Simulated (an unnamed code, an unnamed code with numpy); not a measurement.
# Electron–phonon renormalisation of the gap of CaO (Lime), part 5 of 5

How does the gap of CaO (Lime) change when the atoms vibrate?

unnamed code; DFT PBE, scalar-relativistic, plane waves, PAW; PAW set soft_1.

So far, gap on the ground-state mesh (eV): step 2 (run at the given cell) 3.66; step 3 (curvature at the band edges) 3.66; step 5 (phonons) 3.71; step 10 (another volume, V/V0 0.985) 3.71; step 13 (another volume, V/V0 1.015) 3.71.

## 14. Band edges at this volume, V/V0 1.015 (continued)

From the run's Fermi level; bands 1 to 8 are filled. Levels at the listed points:

| k1 | k2 | k3 | band 6 (eV) | band 7 (eV) | band 8 (eV) | band 9 (eV) | band 10 (eV) | band 11 (eV) |
| --- | --- | --- | --- | --- | --- | --- | --- | --- |
| 0 | 0 | 0 | -1.857 | -1.857 | -1.857 | 2.72 | 4.332 | 4.332 |
| 0 | 0.5 | 0.5 | -3.166 | -2.235 | -2.235 | 1.801 | 6.052 | 6.931 |

## 15. Phonons, V/V0 1.015

Input file input.yaml:

```yaml
crystal:
  lattice:
    - [0.0, 2.4184728339, 2.4184728339]
    - [2.4184728339, 0.0, 2.4184728339]
    - [2.4184728339, 2.4184728339, 0.0]
  atoms:
    - { symbol: Ca, position: [0.0, 0.0, 0.0] }
    - { symbol: O, position: [0.5, 0.5, 0.5] }
kpoints:
  mp_grid: { grid: [9, 9, 9] }
hamiltonian:
  xc: pbe
  pseudopotentials: { kind: paw, paw: { folder: soft_1 } }
scf:
  occupations: { method: fixed }
output:
  eigenvalues: true
phonons:
  method: dfpt
  qmesh: [3, 3, 3]
  temperatures: { t_max: 1000, t_step: 50 }
  qpath:
    path:
      - [[0.0, 0.0, 0.0], [0.5, 0.0, 0.5], [0.625, 0.25, 0.625]]
      - [[0.375, 0.375, 0.75], [0.0, 0.0, 0.0], [0.5, 0.5, 0.5], [0.5, 0.25, 0.75], [0.5, 0.0, 0.5]]
    npoints: 10
```

The run is started by

```
> dft run input.yaml --threads 4 --pin off --max-ram 10240MiB --backend cpu --events-out ev --progress --plain --runs-dir out
```

Numbers of over 12 decimals in the logs are rounded to 6 here.

The log of the run:

```text
[...]
Crystal: 2 atoms, lattice volume = 28.291 Å³
Basis set: ecut = 420 eV, 537 PW (Γ), exchange–correlation on 48×48×48 points (8 copies of the dense FFT grid, shifted against one another)
Bands: 12, of which v1, the nominal top of the filled ones, is band 8 counted from 1 (7 counted from 0)
Symmetry: 48 space group operations
k-points: 35 of 729
[...]
optical modes at Γ + LO–TO along q̂ = [0.0000, 1.0000, 0.0000]:
      ω (cm⁻¹)  modes    IR ((D/Å)²/amu)
        252.37      2            22.3022
        534.58      1            11.1511
  optical modes at Γ + LO–TO along q̂ = [0.0000, 0.0000, 1.0000]:
      ω (cm⁻¹)  modes    IR ((D/Å)²/amu)
        252.37      2            22.3022
        534.58      1            11.1511
--- Phonons (arbitrary-q DFPT): 4 irreducible q on the 3×3×3 mesh ---
[...]
interpolated dispersion: 63 rows × 6 modes
[...]
[key lines of the parts left out:]
SCF converged after 9 iterations
Free energy (F): -2387.728491 eV
Fermi energy:    7.494638 eV
```

It took 18 s on 4 threads of Arm Neoverse V2, shared host; peak memory 0.62 GiB; 69 s of CPU time.

LO-TO term included. The phonon branches at the labelled points (cm⁻¹):

| point | branch 1 | branch 2 | branch 3 | branch 4 | branch 5 | branch 6 |
| --- | --- | --- | --- | --- | --- | --- |
| Γ | 0 | 0 | 0 | 252 | 252 | 535 |
| halfway | 141 | 141 | 221 | 269 | 269 | 476 |
| X | 196 | 196 | 271 | 284 | 284 | 373 |
| halfway | 196 | 216 | 268 | 285 | 306 | 368 |
| U | 192 | 259 | 261 | 289 | 353 | 356 |
| jump to K | 192 | 259 | 261 | 289 | 353 | 356 |
| halfway | 133 | 168 | 247 | 272 | 281 | 489 |
| Γ | 0 | 0 | 0 | 252 | 252 | 535 |
| halfway | 119 | 119 | 224 | 269 | 269 | 510 |
| L | 169 | 169 | 296 | 296 | 361 | 464 |
| halfway | 184 | 213 | 295 | 304 | 332 | 419 |
| W | 228 | 249 | 249 | 334 | 334 | 337 |
| halfway | 212 | 216 | 266 | 299 | 312 | 363 |
| X | 196 | 196 | 271 | 284 | 284 | 373 |

The phonon branches as a text plot (rows in cm⁻¹):

```
    523 |****                     **********
    501 |    **                  *          **
    479 |      *               **             **
    457 |       *                               *****
    434 |                    **                      *
    412 |        *          *                         **
    390 |         ***      *                            *
    368 |            *****                       **          ****
    345 |                ***                    *  ***   ****
    323 |               *   *                  *      ********
    301 |              *   *****              ***********    **
    278 |      *******************          ***         *     ***
    256 |******  ***    ****    ************ *           *****
    234 |       *       *   ***             *          ** ****
    212 |      *       *         *                   ** **  ***
    189 |    **   **********   *           *       *****       **
    167 |       **          *** * **           ******
    145 |   *  *               *          *  **
    123 |    **                 **          *
    100 |  *                      ***    * *
     78 |   *                     **      *
     56 | **                        **  **
     33 | *                          *  *
     11 |*                            **
         Γ           X  U|K            Γ         L        W     X
```

On this path the spectrum ends at 535 cm⁻¹ (at Γ). No branch goes imaginary on this path.

## 16. Thermal expansion and the gap

Mode Grüneisen parameters and the bulk modulus give the expansion, and the volume potential turns it into a shift of the gap.

This step: DFT PBE, scalar-relativistic, plane waves, PAW; PAW set soft_1 (unnamed code with numpy post-processing).

Numbers from this step:

| Quantity | Value |
| --- | --- |
| bulk modulus | 110.6 GPa |
| mean Grüneisen | 1.587 |
| volume deformation potential of the gap | 0.221 eV |

Modes matched by rank; isotropic. Lattice part, by row:

| T (K) | dV/V from the static cell (%) | volume expansion (1e-6/K) | gap shift (meV) |
| --- | --- | --- | --- |
| 0 | 0.844 | - | 1.9 |
| 100 | 0.889 | 14.7 | 2 |
| 200 | 1.131 | 30.9 | 2.5 |
| 300 | 1.473 | 36.7 | 3.3 |
| 400 | 1.854 | 39.1 | 4.1 |
| 600 | 2.659 | 41 | 5.9 |
| 800 | 3.487 | 41.7 | 7.7 |

## 17. Results

```yaml
gap_shift_at_0_k_3x3x3_cells_54_atoms: -39 meV ± 5
gap_shift_at_300_k_3x3x3_cells_54_atoms: -32 meV ± 8
gap_shift_at_600_k_3x3x3_cells_54_atoms: -47 meV ± 13
shift_by_zero_point_expansion: 2 meV
further_shift_by_expansion_from_0_to_300_k: 1 meV
```

What this shows: Zero-point motion shifts the gap of CaO (Lime) by about -39 meV in a supercell of 54 atoms. From 0 to 600 K the vibrations narrow the gap by 8 meV at fixed cell, which is within the noise of the few lines. The crystal is polar: long-wave LO modes that the supercell lacks would add about -316 meV at 0 K by a Fröhlich model. The method is adiabatic and samples the harmonic distribution with a few configurations. The expansion comes from force constants on a 3×3×3 mesh. The cell is held at the given size, where this functional leaves a pressure of 1.2 GPa; gaps, masses and elastic constants belong to that cell. Without spin–orbit coupling the valence top is threefold; the coupling would split off one band and change the heavy-hole masses. Heavy hole masses rest on level differences of a few meV, which the changing plane-wave count disturbs at this cutoff; they can be off by a quarter.

[Launcher and loader lines and one remark on files are left out of these logs.]

[Logs are printed without paths, hosts, clocks, repeated set-up lines and the standing remarks that a program may print on its own settings, such as how far it seeks lower states.]

[Hosts, paths, dates, database ids (printed as entryN), source tags and the programs' standing remarks are cut or masked in the printed files.]
